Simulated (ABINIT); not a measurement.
**AlAs: optical spectrum from first principles**

Wanted: where AlAs starts to absorb, how strongly, and its refractive index.

Program: ABINIT 10.8.3. Level of theory: DFT, LDA, plane waves with norm-conserving potentials (PseudoDojo 0.4.1), scalar-relativistic, independent-particle linear optical response without local fields. Results are calculated unless marked as measured.

### Step 1. The starting structure

The structure is cubic, space group F-43m (No. 216). Conventional cell: a = 5.661 Å, b = 5.661 Å, c = 5.661 Å, α = 90.00°, β = 90.00°, γ = 90.00°. Nearest to As lie 4 Al at 2.45 Å. Nearest to Al lie 4 As at 2.45 Å. Farther neighbours are not listed.

### Step 2. Ground state, bands and velocity matrix elements

The self-consistent density comes first; it also tells whether there is a gap, which decides the occupations and the need for a Drude term.

This step: DFT, LDA, plane waves with norm-conserving potentials (PseudoDojo 0.4.1), scalar-relativistic, ground state, bands at fixed density and velocity matrix elements (ABINIT 10.8.3).

Input file run.abi:

```
# ground state, bands on a dense mesh, and the derivatives d/dk of the wave functions
ndtset 3

ngkpt1 7 7 7
shiftk1 0.0 0.0 0.0
tolvrs1 1.0d-12
nband1 13
prtden1 1

iscf2 -2
getden2 1
ngkpt2 10 10 10
shiftk2 0.0 0.0 0.0
kptopt2 1
nband2 28
nbdbuf2 4
tolwfr2 1.0d-14

optdriver3 8
wfk_task3 "wfk_ddk"
prtevk3 1
getwfk3 2
getden3 1
iscf3 -2
ngkpt3 10 10 10
shiftk3 0.0 0.0 0.0
kptopt3 1
nband3 28

nshiftk 1
occopt 3
tsmear 0.001837
ecut 35.0
nstep 80
iomode 3
chksymbreak 0
chkprim 0
chksymtnons 0
acell 3*1.0 Angstrom
rprim
  0.000000000000 2.830400000000 2.830400000000
  2.830400000000 0.000000000000 2.830400000000
  2.830400000000 2.830400000000 0.000000000000
natom 2
ntypat 2
znucl 33 13
typat 1 2
xred
  0.750000000000 0.750000000000 0.750000000000
  0.000000000000 0.000000000000 0.000000000000
pseudos "As.upf, Al.upf"
```

Started as:

```
$ mpirun -n 4 abinit run.abi
```

Numbers of over 12 decimals in the logs are rounded to 6 here.

The program printed:

```text
DATASET    1 : space group F-4 3 m (#216); Bravais cF (face-center cubic)
 DATASET    2 : space group F-4 3 m (#216); Bravais cF (face-center cubic)
 DATASET    3 : space group F-4 3 m (#216); Bravais cF (face-center cubic)
            ngfft          45      45      45
                         0.06997    0.06997    0.06997    0.03499    0.01749    0.06997
                         0.06997    0.03499    0.01749    0.03499    0.06997    0.13994
                         0.00600    0.02400    0.02400    0.02400    0.02400    0.02400
                         0.02400    0.02400    0.01200    0.00600    0.02400    0.02400
                         0.02400    0.02400    0.02400    0.01200    0.00600    0.02400
                         0.02400    0.02400    0.01200    0.00600    0.02400    0.01200
                         0.00300    0.02400    0.04800    0.04800    0.02400    0.02400
                         0.04800    0.04800    0.04800    0.02400    0.02400    0.04800
                         0.02400    0.01200    0.02400    0.02400    0.01200
                         0.00600    0.02400    0.02400    0.02400    0.02400    0.02400
                         0.02400    0.02400    0.01200    0.00600    0.02400    0.02400
                         0.02400    0.02400    0.02400    0.01200    0.00600    0.02400
                         0.02400    0.02400    0.01200    0.00600    0.02400    0.01200
                         0.00300    0.02400    0.04800    0.04800    0.02400    0.02400
                         0.04800    0.04800    0.04800    0.02400    0.02400    0.04800
                         0.02400    0.01200    0.02400    0.02400    0.01200
== DATASET  1 ==================================================================
 Real(R)+Recip(G) space primitive vectors, cartesian coordinates (Bohr,Bohr^-1):
 R(1)=  0.0000000  5.3486808  5.3486808  G(1)= -0.0934810  0.0934810  0.0934810
 R(2)=  5.3486808  0.0000000  5.3486808  G(2)=  0.0934810 -0.0934810  0.0934810
 R(3)=  5.3486808  5.3486808  0.0000000  G(3)=  0.0934810  0.0934810 -0.0934810
 Unit cell volume ucvol=  3.0603426E+02 bohr^3
 Angles (23,13,12)=  6.00000000E+01  6.00000000E+01  6.00000000E+01 degrees
 getcut: wavevector=  0.0000  0.0000  0.0000  ngfft=  45  45  45
     iter   Etot(hartree)      deltaE(h)  residm     vres2
 ETOT  1  -107.15857724212    -1.072E+02 1.680E+00 4.386E+01
 ETOT  2  -108.34655729085    -1.188E+00 3.951E-02 1.565E+02
 ETOT  3  -108.36245746752    -1.590E-02 6.895E-03 4.054E+01
 ETOT  4  -108.36799875071    -5.541E-03 4.484E-03 1.294E-01
 ETOT  5  -108.36801915144    -2.040E-05 1.385E-03 7.612E-03
 ETOT  6  -108.36801964697    -4.955E-07 1.721E-03 3.413E-03
 ETOT  7  -108.36802007173    -4.248E-07 3.078E-04 2.576E-05
 ETOT  8  -108.36802007533    -3.603E-09 4.032E-04 1.251E-07
 ETOT  9  -108.36802007534    -1.199E-11 6.446E-05 6.140E-08
 ETOT 10  -108.36802007535    -5.343E-12 8.232E-05 1.637E-12
 ETOT 11  -108.36802007535     2.842E-14 1.273E-05 7.498E-15
 At SCF step   11       vres2   =  7.50E-15 < tolvrs=  1.00E-12 =>converged.
 Cartesian components of stress tensor (hartree/bohr^3)
  sigma(1 1)=  2.51423972E-04  sigma(3 2)=  0.00000000E+00
  sigma(2 2)=  2.51423972E-04  sigma(3 1)=  0.00000000E+00
  sigma(3 3)=  2.51423972E-04  sigma(2 1)=  0.00000000E+00
 Mean square residual over all n,k,spin=   78.235E-09; max=  12.733E-06
 Fermi (or HOMO) energy (hartree) =   0.16253   Average Vxc (hartree)=  -0.35135
 Eigenvalues (hartree) for nkpt=  20  k points:
 kpt#   1, nband= 13, wtk=  0.00292, kpt=  0.0000  0.0000  0.0000 (reduced coord)
  -1.13494   -1.13494   -1.13494   -1.13446   -1.13446   -0.30180    0.13615    0.13615
   0.13615    0.20365    0.29291    0.29291    0.29291
   2.00000    2.00000    2.00000    2.00000    2.00000    2.00000    2.00000    2.00000
   2.00000    0.00000    0.00000    0.00000    0.00000
kinetic             :  7.68266144691593E+01
hartree             :  3.74701816379136E+01
xc                  : -2.44904939419688E+01
Ewald energy        : -5.35193629854688E+01
psp_core            :  1.68362112340725E+00
local_psp           : -9.59933710001626E+01
non_local_psp       : -5.03452093775564E+01
internal            : -1.08368020074676E+02
'-kT*entropy'       : -6.69316073214252E-10
total_energy        : -1.08368020075346E+02
total_energy_eV     : -2.94884405098246E+03
 Cartesian components of stress tensor (hartree/bohr^3)
  sigma(1 1)=  2.51423972E-04  sigma(3 2)=  0.00000000E+00
  sigma(2 2)=  2.51423972E-04  sigma(3 1)=  0.00000000E+00
  sigma(3 3)=  2.51423972E-04  sigma(2 1)=  0.00000000E+00
-Cartesian components of stress tensor (GPa)         [Pressure= -7.3971E+00 GPa]
== DATASET  2 ==================================================================
 Real(R)+Recip(G) space primitive vectors, cartesian coordinates (Bohr,Bohr^-1):
 R(1)=  0.0000000  5.3486808  5.3486808  G(1)= -0.0934810  0.0934810  0.0934810
 R(2)=  5.3486808  0.0000000  5.3486808  G(2)=  0.0934810 -0.0934810  0.0934810
 R(3)=  5.3486808  5.3486808  0.0000000  G(3)=  0.0934810  0.0934810 -0.0934810
 Unit cell volume ucvol=  3.0603426E+02 bohr^3
 Angles (23,13,12)=  6.00000000E+01  6.00000000E+01  6.00000000E+01 degrees
 getcut: wavevector=  0.0000  0.0000  0.0000  ngfft=  45  45  45
 Mean square residual over all n,k,spin=   53.283E-16; max=  99.946E-16
 Eigenvalues (hartree) for nkpt=  47  k points:
 kpt#   1, nband= 28, wtk=  0.00100, kpt=  0.0000  0.0000  0.0000 (reduced coord)
  -1.13494   -1.13494   -1.13494   -1.13446   -1.13446   -0.30180    0.13615    0.13615
   0.13615    0.20365    0.29291    0.29291    0.29291    0.45367    0.47031    0.47031
   0.55361    0.55361    0.55361    0.67472    1.00255    1.00255    1.00255    1.07824
   1.07824    1.08459    1.08459    1.08459
== DATASET  3 ==================================================================
            ngfft          45      45      45
                         0.06997    0.06997    0.06997    0.03499    0.01749    0.06997
                         0.06997    0.03499    0.01749    0.03499    0.06997    0.13994
[...]
0.00300    0.02400    0.04800    0.04800    0.02400    0.02400
                         0.04800    0.04800    0.04800    0.02400    0.02400    0.04800
                         0.02400    0.01200    0.02400    0.02400    0.01200
                         0.00600    0.02400    0.02400    0.02400    0.02400    0.02400
                         0.02400    0.02400    0.01200    0.00600    0.02400    0.02400
                         0.02400    0.02400    0.02400    0.01200    0.00600    0.02400
                         0.02400    0.02400    0.01200    0.00600    0.02400    0.01200
                         0.00300    0.02400    0.04800    0.04800    0.02400    0.02400
                         0.04800    0.04800    0.04800    0.02400    0.02400    0.04800
                         0.02400    0.01200    0.02400    0.02400    0.01200
[shortened to cell, iterations, levels, energies and stress; the echo of variables, forces, comments, warnings and credits are left out]
```

It took 52 s on 4 MPI ranks of Intel Xeon at 2.70GHz, shared host; peak memory 0.11 GiB; 3.4 min of CPU time.

This step gave:

| Quantity | Value |
| --- | --- |
| total energy | -108.4 Ha |
| gap on the k-mesh | 1.353 eV |
| direct gap on the mesh | 1.837 eV |

There is a gap, 1.35 eV on this mesh (points off the mesh can give less), so no carriers' term is needed.

### Step 3. Optical response

The spectrum is a sum over vertical transitions between filled and empty bands at the fixed density, so many empty bands are needed.

This step: DFT, LDA, plane waves with norm-conserving potentials (PseudoDojo 0.4.1), scalar-relativistic, independent-particle linear optical response without local fields (ABINIT 10.8.3).

Input file optic.abi:

```
&FILES
 ddkfile_1 = 'runo_DS3_1_EVK.nc',
 ddkfile_2 = 'runo_DS3_2_EVK.nc',
 ddkfile_3 = 'runo_DS3_3_EVK.nc',
 wfkfile = 'runo_DS2_WFK.nc'
/
&PARAMETERS
 broadening = 0.001470,
 domega = 0.0014700,
 maxomega = 0.58799,
 scissor = 0.0,
 tolerance = 0.002,
 nband_sum = 24
/
&COMPUTATIONS
 num_lin_comp = 1,
 lin_comp = 11,
 num_nonlin_comp = 0,
 num_linel_comp = 0,
 num_nonlin2_comp = 0
/
```

Started as:

```
$ optic optic.abi
```

The program printed:

```text

 OPTIC has originally been developed by
 S. Sharma, J. K. Dewhurst and C. Ambrosch-Draxl, Phys. Rev. B 67, 165332 (2003), and
 S. Sharma and C. Ambrosch-Draxl, Physica Scripta T 109 (2004).

 rprimd(bohr)      =   0.00000   5.34868   5.34868
                       5.34868   0.00000   5.34868
                       5.34868   5.34868   0.00000
 natom             =       2
 nkpt,mband        =      47      28
 ecut              =  35.00000 Ha
 newocc: new Fermi energy is       0.161415 , with nelect=     18.000000, Number of bisection calls: 19
 Fermi level: 4.3923  (eV)

 fermie            =   0.16142 Ha   4.39233 eV
 Scissor shift     =   0.00000 Ha
 Tolerance on closeness to singularities     =   0.00200 Ha
 Smearing factor      =   0.00147 Ha
 Will use the antiresonant approximation (meaning that the antiresonant terms are neglected)
 Will not perform the bands decomposition
 linear coeffs to be calculated :
 11
 non-linear coeffs to be calculated :

 electronic part of electro-optic coeffs to be calculated :

 non-linear coeffs (V2) to be calculated :

 linear optic matrix elements will be printed :0
 optic : Call pmat2cart
 No scissor shift to be applied. Returning to main optic routine.
 optic : Call linopt
  linopt            1           1
 calculated the component:           1           1   of dielectric function
  with broadening:         (0.000000,1.46999999999999995E-003)
 and scissors shift:   0.000000
 energy window:   60.228661      eV   2.213362      Ha
 optic : Call nlinopt
 optic : Call linelop
 optic : Call nonlinopt

================================================================================

 Calculation completed.
-
program: optic
version: 10.8.3
start_datetime:
end_datetime:
overall_cpu_time:           0.2
overall_wall_time:           0.2
mpi_procs: 1
omp_threads: 1
...
```

It took 0.86 s on 1 thread; peak memory 0.05 GiB.

Numbers from this step:

* electronic dielectric constant ε∞, mean over x, y and z (by symmetry where fewer were run): 10.44

The Im ε, E ∥ x has structure finer than the step of the table below, so its rows give means over 0.5 eV, whole bins alone (the curve runs from 0.0400 to 15.9 eV). Peaks (eV: height): 2.92: 15.1, 3.48: 20.8, 3.92: 35.3, 4.16: 46.2, 4.56: 24.0, 4.96: 19.0, 5.48: 20.9.

Sum at mesh points, not converged in k; values under the direct gap are tails of Lorentzian lines. Table of Im ε, E ∥ x by photon energy; means over each step:

| photon energy (eV) | Im ε, E ∥ x |
| --- | --- |
| 0.5 | 0.0258 |
| 1.0 | 0.0619 |
| 1.5 | 0.221 |
| 2.0 | 1.03 |
| 2.5 | 2.88 |
| 3.0 | 8.91 |
| 3.5 | 13.3 |
| 4.0 | 29.3 |
| 4.5 | 16.2 |
| 5.0 | 15.4 |
| 5.5 | 13.6 |
| 6.0 | 5.83 |
| 6.5 | 5.88 |
| 7.0 | 3.58 |
| 7.5 | 3.71 |
| 8.0 | 3.41 |
| 8.5 | 1.45 |
| 9.0 | 1.61 |
| 9.5 | 1.65 |
| 10.0 | 0.859 |
| 10.5 | 0.974 |
| 11.0 | 0.462 |
| 11.5 | 0.689 |
| 12.0 | 0.334 |
| 12.5 | 0.423 |
| 13.0 | 0.306 |
| 13.5 | 0.326 |
| 14.0 | 0.279 |
| 14.5 | 0.287 |
| 15.0 | 0.308 |
| 15.5 | 0.264 |

The reflectivity at normal incidence, E ∥ x has structure finer than the step of the table below, so its rows give means over 0.5 eV, whole bins alone (the curve runs from 0.0400 to 15.9 eV). Peaks (eV: height): 5.56: 77.4, 6.72: 77.3, 8.40: 79.3, 9.84: 76.4, 10.84: 74.3, 11.08: 83.2, 11.96: 82.6.

Sum at mesh points, not converged in k. Table of reflectivity at normal incidence, E ∥ x by photon energy; means over each step:

photon energy (eV), reflectivity at normal incidence, E ∥ x (%) and a bar from the least value:
```
      0.5       28.1 
      1.0       29.0 #
      1.5       31.1 ##
      2.0       32.6 ###
      2.5       38.7 #######
      3.0       40.2 ########
      3.5       45.9 ############
      4.0       57.3 ###################
      4.5       56.0 ##################
      5.0       51.1 ###############
      5.5       67.0 #########################
      6.0       62.0 ######################
      6.5       61.7 ######################
      7.0       54.5 #################
      7.5       59.2 ####################
      8.0       57.4 ###################
      8.5       70.2 ############################
      9.0       56.6 ###################
      9.5       58.1 ####################
     10.0       68.6 ##########################
     10.5       59.6 #####################
     11.0       74.0 ##############################
     11.5       55.1 ##################
     12.0       72.0 #############################
     12.5       57.6 ###################
     13.0       60.6 #####################
     13.5       53.4 #################
     14.0       50.6 ###############
     14.5       40.7 ########
     15.0       33.9 ####
     15.5       40.4 ########
```

The loss function −Im 1/ε at q → 0, E ∥ x has structure finer than the step of the table below, so its rows give means over 0.5 eV, whole bins alone (the curve runs from 0.0400 to 15.9 eV). Peaks (eV: height): 13.28: 1.65, 13.84: 1.96, 15.08: 3.95, 15.32: 3.18, 15.88: 7.67.

Sum at mesh points, not converged in k; values under the direct gap are tails of Lorentzian lines. Loss function −Im 1/ε at q → 0, E ∥ x against energy loss; means over each step:

energy loss (eV), loss function −Im 1/ε at q → 0, E ∥ x and a bar:
```
      1.0       0.00 
      1.5       0.00 
      2.0       0.01 
      2.5       0.01 
      3.0       0.03 
      3.5       0.02 
      4.0       0.03 
      4.5       0.06 #
      5.0       0.06 #
      5.5       0.04 
      6.0       0.09 #
      6.5       0.09 #
      7.0       0.15 #
      7.5       0.12 #
      8.0       0.14 #
      8.5       0.12 #
      9.0       0.22 ##
      9.5       0.20 ##
     10.0       0.19 ##
     10.5       0.27 ###
     11.0       0.21 ##
     11.5       0.47 #####
     12.0       0.34 ###
     12.5       0.65 ######
     13.0       0.81 ########
     13.5       1.18 ############
     14.0       1.74 #################
     14.5       2.54 #########################
     15.0       2.88 ############################
     15.5       3.05 ##############################
```

From ε follow the optical constants at some laser and lamp lines:

| wavelength (nm) | n | k | R (%) | 1/α |
| --- | --- | --- | --- | --- |
| 1550 | 3.29 | 0.007 | 28.5 | 18 µm |
| 1064 | 3.38 | 0.012 | 29.5 | 7.3 µm |
| 800 | 3.54 | 0.025 | 31.3 | 2.5 µm |
| 633 | 3.51 | 0.082 | 31.0 | 613 nm |
| 450 | 4.60 | 0.441 | 41.7 | 81 nm |
| 308 | 4.39 | 3.122 | 54.7 | 7.9 nm |
| 193 | 1.64 | 2.650 | 53.1 | 5.8 nm |

Below the direct gap, k and the depth come from the tails of the Lorentzian lines, not from transitions.

Rows near the edge hang on the gap, which this functional as a rule makes too small, and phonon-assisted absorption is left out.

### Step 4. Summary of results

* electronic dielectric constant ε∞, mean over x, y and z (by symmetry where fewer were run) (independent particles): 10.4

**Reading.** At this level (LDA, independent particles) AlAs has ε∞ = 10.4 and n = 3.29 at 1550 nm. On the mesh the gap is 1.35 eV and the least direct gap 1.84 eV, so on this mesh the band edges lie at different points. Excitons and phonon-assisted transitions are missing, and so are local fields; LDA gaps are as a rule too small, which pulls the onset down and ε∞ up. The sum runs over mesh points 0.19 Å⁻¹ apart with no interpolation, so peaks are partly noise of the mesh and static values carry its error.

[Logs are printed without paths, hosts, clocks, repeated set-up lines and the standing remarks that a program may print on its own settings, such as how far it seeks lower states.]

[Hosts, paths, dates, database ids (printed as entryN), source tags and the programs' standing remarks are cut or masked in the printed files.]
